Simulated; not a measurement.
# How the smearing shapes the phonons of SrN2 (I4/mmm)

Wanted: frequencies of SrN2 (I4/mmm) solved wavevector by wavevector at several smearings. The first relaxation steps of the session are not shown, so no cell shown is the starting entry, unless a step says so.

Method: DFT PBEsol, scalar-relativistic, plane waves, PAW.

## 1. The cell after earlier relaxation steps

It takes space group I4/mmm (No. 139, tetragonal). Conventional cell: a = 3.769 Å, b = 3.769 Å, c = 6.217 Å, α = 90.00°, β = 90.00°, γ = 90.00°. Nearest to Sr lie 10 N at 2.49 to 2.74 Å. Nearest to N lie 1 N at 1.24 Å and 5 Sr at 2.49 to 2.74 Å. Farther neighbours and most contacts between anions are not listed.

## 2. Relaxing tightly for phonons

Phonons are second derivatives about the minimum, so the remaining forces must be small: the thresholds are tightened. Earlier relaxation steps are not shown.

The input, input.yaml:

```yaml
crystal:
  lattice:
    - [-1.8842620256, 1.8842620256, 3.1082553771]
    - [1.8842620256, -1.8842620256, 3.1082553771]
    - [1.8842620256, 1.8842620256, -3.1082553771]
  atoms:
    - { symbol: Sr, position: [0.0, 0.0, 0.0] }
    - { symbol: "N", position: [0.3999027589, 0.3999027589, 0.0] }
    - { symbol: "N", position: [0.6000972411, 0.6000972411, 0.0] }
kpoints:
  mp_grid: { grid: [12, 12, 12] }
hamiltonian:
  xc: pbesol
scf:
  occupations: { method: methfessel_paxton, width: 0.2 }
output:
  forces: true
  stress: true
  eigenvalues: true
relax:
  adjacent_minimum: "off"
  f_tol: 0.001
  max_steps: 60
  cell: { stress_tol: 0.01 }
```

The run is started by

```console
dft run input.yaml --threads 4 --pin off --max-ram 8192MiB --backend cpu --events-out ev --progress --plain --runs-dir out
```

Numbers of over 12 decimals in the logs are rounded to 6 here.

What it wrote:

```text
[the first part of the log is left out]
  E_paw        = -2888.900950  (= ΣΔE_a)
  E_vpaw       = -79.332864  (= ΣTr[D̂ρ^β])
  E_aug_tail   = 0.000185  (compensation charges beyond the density's cutoff)
  E_ewald      = -1123.124187
  E_core_change = 0.190545  (= ΣΔE_core)
  E_smearing   = 0.000714  (= −TS)
  E_closure    = 0.000000  (closes the sum)
  Σ components = -4251.024351   (vs F -4251.024351, Δ=0.00e0)
--- Forces (eV/Å), atoms counted from 1 ---
  atom   1  Sr    -0.00000000    -0.00000000     0.00000000
  atom   2  N      0.00000000    -0.00000000     0.00001380
  atom   3  N     -0.00000000     0.00000000    -0.00001380
  max |Σ_I F_I| component: 1.73e-18 eV/Å
--- Stress (GPa, compression-positive) ---
        0.000884       0.000000      -0.000000
        0.000000       0.000884       0.000000
       -0.000000       0.000000      -0.001012
  P = ⅓ Tr σ = 0.0003 GPa (0.003 kbar)
--- Band table (eV; the first three rows and the last of 163) ---
  k-point 0: bands = ["-25.2116", "-12.0317", "-7.2167", "-7.2167", "-7.0779", "-0.0581", "2.2259", "3.6419", "3.6419", "8.8012", "8.8012", "11.9490", "12.3152", "14.7195"]
  k-point 1: bands = ["-25.2049", "-12.0615", "-7.2416", "-7.1708", "-7.0942", "-0.0784", "2.2337", "3.4578", "3.6239", "8.6499", "9.0188", "12.2315", "12.6296", "15.0159"]
  k-point 2: bands = ["-25.1867", "-12.1189", "-7.3091", "-7.1397", "-7.1096", "-0.1194", "2.2376", "3.1712", "3.5888", "8.2733", "9.5949", "13.0302", "13.2770", "15.8367"]
  k-point 162: bands = ["-25.1566", "-11.9794", "-7.8697", "-7.3661", "-7.3661", "-0.2317", "3.4212", "3.4212", "3.9022", "10.3225", "11.1954", "11.1954", "13.8256", "15.5933"]
--- Relaxed structure (5 steps of the walk, 5 accepted, 2 SCFs on fresh bases) ---
  F+E_penalty+E_count = -4251.02435060 eV   max|allowed force component| = 1.380e-5 eV/Å   (the final SCF, on the basis selected at the relaxed cell)
  cell:  # Å, volume = 44.1385 Å³
    - [-1.884433, 1.884433, 3.107395]
    - [1.884433, -1.884433, 3.107395]
    - [1.884433, 1.884433, -3.107395]
  atoms:
    - { symbol: Sr, position: [0, 0, 0] }
    - { symbol: N, position: [0.399882, 0.399882, 0] }
    - { symbol: N, position: [0.600118, 0.600118, 0] }
```

It took 12 s on 4 threads of Arm Neoverse V1, shared host; peak memory 0.41 GiB; 44 s of CPU time.

Little changed from the start: no atom moved by 0.005 Å and no cell edge by 0.1 %.

This step gave:

```yaml
pressure: 2.52e-4 GPa
volume_per_atom: 14.71 Å³
metallic_on_mesh: yes
gap_on_the_k_mesh: 0 eV
```

The largest force is now 1.4e-5 eV/Å and the largest stress component 0.0010 GPa, small enough for phonons.

## 3. Wavevectors along a line: Fermi–Dirac smearing of 0.1 eV

The smearing blurs the Fermi surface that screens the phonons; a Fermi–Dirac width is an electronic temperature.

The input, input.yaml:

```yaml
crystal:
  lattice:
    - [-1.8844334047, 1.8844334047, 3.107394845]
    - [1.8844334047, -1.8844334047, 3.107394845]
    - [1.8844334047, 1.8844334047, -3.107394845]
  atoms:
    - { symbol: Sr, position: [0.0, 0.0, 0.0] }
    - { symbol: "N", position: [0.3998823837, 0.3998823837, 0.0] }
    - { symbol: "N", position: [0.6001176163, 0.6001176163, 0.0] }
kpoints:
  mp_grid: { grid: [16, 16, 16] }
hamiltonian:
  xc: pbesol
scf:
  occupations: { method: fermi_dirac, width: 0.1 }
output:
  eigenvalues: true
phonons:
  method: dfpt
  qpoints:
    - [0, 0, 0]
    - [0.0, 0.0, 0.0625]
    - [0.0, 0.0, 0.1875]
    - [0.0, 0.0, 0.3125]
    - [0.0, 0.0, 0.4375]
```

What it wrote:

```text
[...]
Crystal: 3 atoms, lattice volume = 44.139 Å³
Basis set: ecut = 420 eV, 855 PW (Γ), exchange–correlation on 60×60×60 points (8 copies of the dense FFT grid, shifted against one another)
Bands: 14, of which v1, the nominal top of the filled ones, is band 10 counted from 1 (9 counted from 0)
Symmetry: 16 space group operations
k-points: 349 of 4096
[...]
SCF iter   1: F=—  HF=-4251.061173 eV  |F-HF|=—  |Δ(HF+E_count)|=         —  Δρ=1.04e-2  dr2=4.74e-2  ethr=1.77e-3  ⟨swp⟩=6.2  Hψ=33748  notcnv=0
[...]
SCF iter   9: F=-4251.048553 eV  HF=-4251.048553 eV  |F-HF|=3.64e-12  |Δ(HF+E_count)|=  7.28e-12  Δρ=1.11e-7  dr2=6.68e-12  ethr=1.00e-12  ⟨swp⟩=7.1  Hψ=25828  notcnv=0
SCF 1 converged in 9 iterations: F = -4251.048553 eV  dr2 = 6.68e-12
[...]
NSCF: frozen V_eff on 349 k-points
[...]
DFPT response loops at q = (0, 0, 0) (fractional): preconditioner auto → Kerker (q_TF=auto, 2.391 Å⁻¹) (partly filled bands, converged f_vac=0.000); β = 1.00, the filter's whole step (`scf.mixing.beta` (0.50) is not read by the response loops under this deck's `scf.mixing.preconditioner`; to damp them name `kerker` or `kerker_dos`, under which they read `scf.mixing.beta`, and type it under 1.00, their step now; both keys bind the ground state too); Broyden in place of MSR1
[...]
SCF converged after 9 iterations
Free energy (F): -4251.048553 eV
[...]
Internal energy: -4250.999798 eV  (E = F + TS)
E sigma→0 (E₀):  -4251.024175 eV
Entropy (-TS):   -0.048755 eV (-16.252 meV/atom)
Fermi energy:    9.852735 eV
[...]
--- Band table (eV; the first three rows and the last of 349) ---
  k-point 0: bands = [... 6 lower, 2.2306, 3.6488, 3.6488, 8.8053, 8.8053, 11.9489, 12.3164, 14.7195]
  k-point 1: bands = [... 6 lower, 2.2357, 3.5379, 3.6381, 8.7184, 8.9295, 12.1089, 12.5019, 14.8861]
  k-point 2: bands = [... 6 lower, 2.2419, 3.3053, 3.6131, 8.4842, 9.2773, 12.5727, 12.9418, 15.3790]
  k-point 348: bands = [... 6 lower, 3.4277, 3.4277, 3.9079, 10.3228, 11.2023, 11.2023, 13.8265, 15.5932]
--- Phonons (Γ-DFPT): 4 representative perturbations + reference (Σ response iterations 13) ---
  ASR residual: 3.173e-4 → 0.000e0 eV/Å²; symmetrization residual: 4.830e-7 eV/Å²
  ASR residual per site (eV/Å²): 7.24e-5 3.17e-4 3.17e-4
  Γ frequencies (cm⁻¹): 0.00 0.00 0.00 245.39 245.39 311.24 360.37 360.37 1556.85
  non-analytic LO–TO correction: not included (Born effective charges unavailable; polar crystals: no LO–TO splitting at Γ)
--- Phonons (arbitrary-q DFPT): 5 explicit q-points ---
  q = [0, 0, 0] (of the zone-centre solve; hermiticity 1.50e-8, symmetrization 2.09e-15): -0.00 -0.00 -0.00 245.39 245.39 311.24 360.37 360.37 1556.85
  q = [0, 0, 0.0625] (4 solved perturbations in 6672 linear systems a pass and spin channel, the states on 2176 of 4096 k-point pairs; hermiticity 9.99e-9, symmetrization 1.07e-14): 16.16 16.37 44.40 244.49 244.80 309.46 359.17 360.12 1549.46
[...]
sum rule: each row above includes the acoustic sum rule's correction from the zone centre's row sums; it moved no ω² by more than (2.48 cm⁻¹)²
```

Wall time 8.9 min (4 threads); peak memory 3.2 GiB; 35 min of CPU time.

Each wavevector solved by linear response. Table of frequency by |q| along the line; 7 of 9 lines:

| \|q\| along the line (Å⁻¹) | mode 1 (cm⁻¹) | mode 2 (cm⁻¹) | mode 3 (cm⁻¹) | mode 4 (cm⁻¹) | mode 5 (cm⁻¹) | mode 6 (cm⁻¹) | mode 7 (cm⁻¹) |
| --- | --- | --- | --- | --- | --- | --- | --- |
| 0.000 | 0 | 0 | 0 | 245 | 245 | 311 | 360 |
| 0.147 | 16.2 | 16.4 | 44.4 | 244 | 245 | 309 | 359 |
| 0.442 | 44.0 | 48.3 | 103 | 240 | 247 | 296 | 356 |
| 0.737 | 60.6 | 76.3 | 122 | 230 | 263 | 284 | 365 |
| 1.032 | 66.3 | 90.2 | 144 | 223 | 261 | 286 | 379 |

## 4. Wavevectors along a line: Fermi–Dirac smearing of 0.25 eV

Each wavevector is solved by itself, so no interpolation smooths a dip of the branch.

Changes to input.yaml since step 3:

```diff
@@ -14,3 +14,3 @@
 scf:
-  occupations: { method: fermi_dirac, width: 0.1 }
+  occupations: { method: fermi_dirac, width: 0.25 }
 output:
```

Wider smearing eases the sum over k-points of a metal but moves the result away from its zero-temperature value.

What it wrote:

```text
band count auto-derived: 15 (N_el = 20.0; filled up to band 10; 14 by the electrons, moments and atoms)
[...]
Crystal: 3 atoms, lattice volume = 44.139 Å³
Basis set: ecut = 420 eV, 855 PW (Γ), exchange–correlation on 60×60×60 points (8 copies of the dense FFT grid, shifted against one another)
Bands: 15, of which v1, the nominal top of the filled ones, is band 10 counted from 1 (9 counted from 0)
[... 1 set-up line as in the run before ...]
k-points: 349 of 4096
[...]
SCF iter   1: F=—  HF=-4251.184674 eV  |F-HF|=—  |Δ(HF+E_count)|=         —  Δρ=9.15e-3  dr2=3.52e-2  ethr=1.77e-3  ⟨swp⟩=6.0  Hψ=34692  notcnv=0
[...]
SCF iter  10: F=-4251.175508 eV  HF=-4251.175508 eV  |F-HF|=9.09e-13  |Δ(HF+E_count)|=  4.55e-12  Δρ=3.34e-8  dr2=4.36e-13  ethr=1.00e-12  ⟨swp⟩=7.0  Hψ=25264  notcnv=0
the search or the solves at the SCF's close seem to have found levels that the self-consistency loop had missed (the run counts 1). By its estimate they hold under 1e-12 electrons; where the run keeps them, the occupations were computed again with them
SCF 1 converged in 10 iterations: F = -4251.175508 eV  dr2 = 4.36e-13
[...]
SCF converged after 10 iterations
Free energy (F): -4251.175508 eV
[...]
Internal energy: -4250.880928 eV  (E = F + TS)
E sigma→0 (E₀):  -4251.028218 eV
Entropy (-TS):   -0.294581 eV (-98.194 meV/atom)
Fermi energy:    9.834887 eV
[...]
--- Band table (eV; the first three rows and the last of 349) ---
  k-point 0: bands = [... 6 lower, 2.2484, 3.6771, 3.6771, 8.8218, 8.8218, 11.9470, 12.3191, 14.7197, ... 1 higher]
  k-point 1: bands = [... 6 lower, 2.2537, 3.5657, 3.6663, 8.7345, 8.9464, 12.1071, 12.5049, 14.8866, ... 1 higher]
  k-point 2: bands = [... 6 lower, 2.2607, 3.3315, 3.6410, 8.4994, 9.2955, 12.5711, 12.9452, 15.3806, ... 1 higher]
  k-point 348: bands = [... 6 lower, 3.4544, 3.4544, 3.9301, 10.3220, 11.2305, 11.2305, 13.8287, 15.5930, ... 1 higher]
[...]
ASR residual: 2.009e-4 → 0.000e0 eV/Å²; symmetrization residual: 5.385e-7 eV/Å²
  ASR residual per site (eV/Å²): 2.01e-4 4.62e-5 4.62e-5
  Γ frequencies (cm⁻¹): 0.00 0.00 0.00 240.89 240.89 309.05 332.73 332.73 1555.13
[...]
--- Phonons (arbitrary-q DFPT): 5 explicit q-points ---
[...]
```

It took 9 min on 4 threads; peak memory 3.3 GiB; 35 min of CPU time.

Each wavevector solved by linear response. Table of frequency by |q| along the line; 7 of 9 lines:

| \|q\| along the line (Å⁻¹) | mode 1 (cm⁻¹) | mode 2 (cm⁻¹) | mode 3 (cm⁻¹) | mode 4 (cm⁻¹) | mode 5 (cm⁻¹) | mode 6 (cm⁻¹) | mode 7 (cm⁻¹) |
| --- | --- | --- | --- | --- | --- | --- | --- |
| 0.000 | 0 | 0 | 0 | 241 | 241 | 309 | 333 |
| 0.147 | 16.4 | 16.5 | 44.2 | 240 | 240 | 307 | 331 |
| 0.442 | 45.4 | 49.3 | 103 | 236 | 246 | 294 | 326 |
| 0.737 | 65.2 | 76.0 | 123 | 228 | 264 | 285 | 335 |
| 1.032 | 74.4 | 89.1 | 143 | 222 | 263 | 289 | 350 |

Against step 3 (now smearing width 0.25 eV), the free energy moves by -42.3 meV an atom.

## 5. Wavevectors along a line: Fermi–Dirac smearing of 0.04 eV

Each wavevector is solved by itself, so no interpolation smooths a dip of the branch.

Changes to input.yaml since step 4:

```diff
@@ -14,3 +14,3 @@
 scf:
-  occupations: { method: fermi_dirac, width: 0.25 }
+  occupations: { method: fermi_dirac, width: 0.04 }
 output:
```

Narrower smearing comes nearer the zero-temperature value but asks more of the mesh.

What it wrote:

```text
[...]
Crystal: 3 atoms, lattice volume = 44.139 Å³
Basis set: ecut = 420 eV, 855 PW (Γ), exchange–correlation on 60×60×60 points (8 copies of the dense FFT grid, shifted against one another)
Bands: 14, of which v1, the nominal top of the filled ones, is band 10 counted from 1 (9 counted from 0)
[... 1 set-up line as in the run before ...]
k-points: 349 of 4096
[...]
SCF iter   1: F=—  HF=-4251.041444 eV  |F-HF|=—  |Δ(HF+E_count)|=         —  Δρ=1.06e-2  dr2=4.96e-2  ethr=1.77e-3  ⟨swp⟩=7.0  Hψ=34740  notcnv=0
[...]
SCF iter   9: F=-4251.028167 eV  HF=-4251.028167 eV  |F-HF|=3.64e-12  |Δ(HF+E_count)|=  1.64e-11  Δρ=1.16e-7  dr2=7.17e-12  ethr=1.00e-12  ⟨swp⟩=7.1  Hψ=25218  notcnv=0
SCF 1 converged in 9 iterations: F = -4251.028167 eV  dr2 = 7.17e-12
[...]
SCF converged after 9 iterations
Free energy (F): -4251.028167 eV
[...]
Internal energy: -4251.020305 eV  (E = F + TS)
E sigma→0 (E₀):  -4251.024236 eV
Entropy (-TS):   -0.007862 eV (-2.621 meV/atom)
Fermi energy:    9.850117 eV
[...]
--- Band table (eV; the first three rows and the last of 349) ---
  k-point 0: bands = [... 6 lower, 2.2270, 3.6433, 3.6433, 8.8021, 8.8021, 11.9489, 12.3154, 14.7194]
  k-point 1: bands = [... 6 lower, 2.2321, 3.5326, 3.6326, 8.7153, 8.9262, 12.1088, 12.5009, 14.8860]
  k-point 2: bands = [... 6 lower, 2.2382, 3.3002, 3.6077, 8.4812, 9.2737, 12.5726, 12.9407, 15.3786]
  k-point 348: bands = [... 6 lower, 3.4225, 3.4225, 3.9035, 10.3224, 11.1969, 11.1969, 13.8257, 15.5931]
[...]
ASR residual: 2.056e-4 → 0.000e0 eV/Å²; symmetrization residual: 4.402e-7 eV/Å²
  ASR residual per site (eV/Å²): 1.03e-4 2.06e-4 2.06e-4
  Γ frequencies (cm⁻¹): 0.00 0.00 0.00 246.20 246.20 311.06 362.64 362.64 1556.92
[...]
--- Phonons (arbitrary-q DFPT): 5 explicit q-points ---
[...]
```

It took 8.5 min on 4 threads; peak memory 3.1 GiB; 33 min of CPU time.

Each wavevector solved by linear response. Frequency against |q| along the line; 7 of 9 lines:

| \|q\| along the line (Å⁻¹) | mode 1 (cm⁻¹) | mode 2 (cm⁻¹) | mode 3 (cm⁻¹) | mode 4 (cm⁻¹) | mode 5 (cm⁻¹) | mode 6 (cm⁻¹) | mode 7 (cm⁻¹) |
| --- | --- | --- | --- | --- | --- | --- | --- |
| 0.000 | 0 | 0 | 0 | 246 | 246 | 311 | 363 |
| 0.147 | 16.1 | 16.2 | 44.4 | 245 | 246 | 309 | 362 |
| 0.442 | 43.8 | 48.2 | 103 | 240 | 247 | 296 | 361 |
| 0.737 | 59.6 | 76.0 | 121 | 231 | 263 | 282 | 369 |
| 1.032 | 63.7 | 90.3 | 144 | 223 | 260 | 285 | 383 |

Against step 3 (now smearing width 0.04 eV), the free energy moves by +6.8 meV an atom.

## 6. Wavevectors along a line: Methfessel–Paxton smearing of 0.2 eV

Each wavevector is solved by itself, so no interpolation smooths a dip of the branch.

Changes to input.yaml since step 5:

```diff
@@ -14,3 +14,3 @@
 scf:
-  occupations: { method: fermi_dirac, width: 0.04 }
+  occupations: { method: methfessel_paxton, width: 0.2 }
 output:
```

What it wrote:

```text
[...]
Crystal: 3 atoms, lattice volume = 44.139 Å³
Basis set: ecut = 420 eV, 855 PW (Γ), exchange–correlation on 60×60×60 points (8 copies of the dense FFT grid, shifted against one another)
Bands: 14, of which v1, the nominal top of the filled ones, is band 10 counted from 1 (9 counted from 0)
[... 1 set-up line as in the run before ...]
k-points: 349 of 4096
[...]
SCF iter   1: F=—  HF=-4251.037937 eV  |F-HF|=—  |Δ(HF+E_count)|=         —  Δρ=1.06e-2  dr2=5.00e-2  ethr=1.77e-3  ⟨swp⟩=6.1  Hψ=33176  notcnv=0
[...]
SCF iter   9: F=-4251.024380 eV  HF=-4251.024380 eV  |F-HF|=2.73e-12  |Δ(HF+E_count)|=  1.46e-11  S|Δr|=    0.00e0  Δρ=1.20e-7  dr2=7.68e-12  ethr=1.00e-12  ⟨swp⟩=7.1  Hψ=25763  notcnv=0
SCF 1 converged in 9 iterations: F = -4251.024380 eV  dr2 = 7.68e-12
[...]
SCF converged after 9 iterations
Stability not checked: this state was not tested for a lower state beside it, because cold or Methfessel-Paxton smearing, or corrected tetrahedra, fill the levels in a way that the test cannot read (fill_not_monotonic; see scf.lower_state_search)
Free energy (F): -4251.024380 eV
[...]
Internal energy: -4251.024819 eV  (E = F + TS)
E sigma→0 (E₀):  -4251.024489 eV
Entropy (-TS):   0.000439 eV (0.146 meV/atom)
Fermi energy:    9.853662 eV
[...]
--- Band table (eV; the first three rows and the last of 349) ---
  k-point 0: bands = [... 6 lower, 2.2261, 3.6421, 3.6421, 8.8013, 8.8013, 11.9491, 12.3154, 14.7195]
  k-point 1: bands = [... 6 lower, 2.2312, 3.5313, 3.6314, 8.7145, 8.9254, 12.1090, 12.5008, 14.8861]
  k-point 2: bands = [... 6 lower, 2.2373, 3.2991, 3.6065, 8.4805, 9.2728, 12.5728, 12.9406, 15.3787]
  k-point 348: bands = [... 6 lower, 3.4213, 3.4213, 3.9024, 10.3226, 11.1956, 11.1956, 13.8257, 15.5934]
[...]
ASR residual: 8.524e-5 → 0.000e0 eV/Å²; symmetrization residual: 4.901e-7 eV/Å²
  ASR residual per site (eV/Å²): 7.20e-5 8.52e-5 8.52e-5
  Γ frequencies (cm⁻¹): 0.00 0.00 0.00 246.42 246.42 311.44 363.81 363.81 1556.95
[...]
--- Phonons (arbitrary-q DFPT): 5 explicit q-points ---
[...]
```

It took 9.4 min on 4 threads; peak memory 3.2 GiB.

Each wavevector solved by linear response. The frequency by |q| along the line; 7 of 9 lines:

| \|q\| along the line (Å⁻¹) | mode 1 (cm⁻¹) | mode 2 (cm⁻¹) | mode 3 (cm⁻¹) | mode 4 (cm⁻¹) | mode 5 (cm⁻¹) | mode 6 (cm⁻¹) | mode 7 (cm⁻¹) |
| --- | --- | --- | --- | --- | --- | --- | --- |
| 0.000 | 0 | 0 | 0 | 246 | 246 | 311 | 364 |
| 0.147 | 16.3 | 16.4 | 44.5 | 246 | 246 | 310 | 363 |
| 0.442 | 43.9 | 48 | 103 | 241 | 247 | 295 | 361 |
| 0.737 | 59.5 | 76.1 | 121 | 231 | 263 | 282 | 370 |
| 1.032 | 63.7 | 90.6 | 144 | 223 | 260 | 286 | 383 |

Against step 3 (now occupations Methfessel-Paxton and smearing width 0.2 eV), the free energy moves by +8.1 meV an atom.

## 7. The lowest branch at each setting

Table of lowest frequency by |q| along the line:

| \|q\| along the line (Å⁻¹) | fermi dirac 0.1 eV, k 16x16x16 (cm⁻¹) | fermi dirac 0.25 eV, k 16x16x16 (cm⁻¹) | fermi dirac 0.04 eV, k 16x16x16 (cm⁻¹) | methfessel paxton 0.2 eV, k 16x16x16 (cm⁻¹) |
| --- | --- | --- | --- | --- |
| 0.000 | 0 | 0 | 0 | 0 |
| 0.147 | 16.2 | 16.4 | 16.1 | 16.3 |
| 0.442 | 44.0 | 45.4 | 43.8 | 43.9 |
| 0.737 | 60.6 | 65.2 | 59.6 | 59.5 |
| 1.032 | 66.3 | 74.4 | 63.7 | 63.7 |

## 8. Summary of results

| Quantity | Value |
| --- | --- |
| phonon run of the rows without a label of their own | PBEsol, k 16×16×16 |
| lowest branch at the last solved point, Fermi–Dirac 0.1 eV | 66.3 cm⁻¹ at \|q\| = 1.03 Å⁻¹ |
| lowest branch at the last solved point, Fermi–Dirac 0.25 eV | 74.4 cm⁻¹ at \|q\| = 1.03 Å⁻¹ |
| lowest branch at the last solved point, Fermi–Dirac 0.04 eV | 63.7 cm⁻¹ at \|q\| = 1.03 Å⁻¹ |
| lowest branch at the last solved point, Methfessel–Paxton 0.2 eV | 63.7 cm⁻¹ at \|q\| = 1.03 Å⁻¹ |

In words: No branch softens by more than 4 % of the top frequency as the smearing narrows, so no anomaly that hangs on the smearing shows at these points. The line holds 5 wavevectors, so a narrow dip between them would be missed. Between Fermi–Dirac 0.25 eV and Fermi–Dirac 0.04 eV the largest change, with modes counted by rank of frequency, is in mode 7 at |q| = 0.442 Å⁻¹, from 326 to 361 cm⁻¹. Where branches cross, a count by rank can hide a softening. At the narrowest width the k mesh may not resolve the Fermi surface, so part of the change can be mesh noise.

[Logs are printed without paths, hosts, clocks, repeated set-up lines and the standing remarks that a program may print on its own settings, such as how far it seeks lower states.]

[Hosts, paths, dates, database ids (printed as entryN), source tags and the programs' standing remarks are cut or masked in the printed files.]
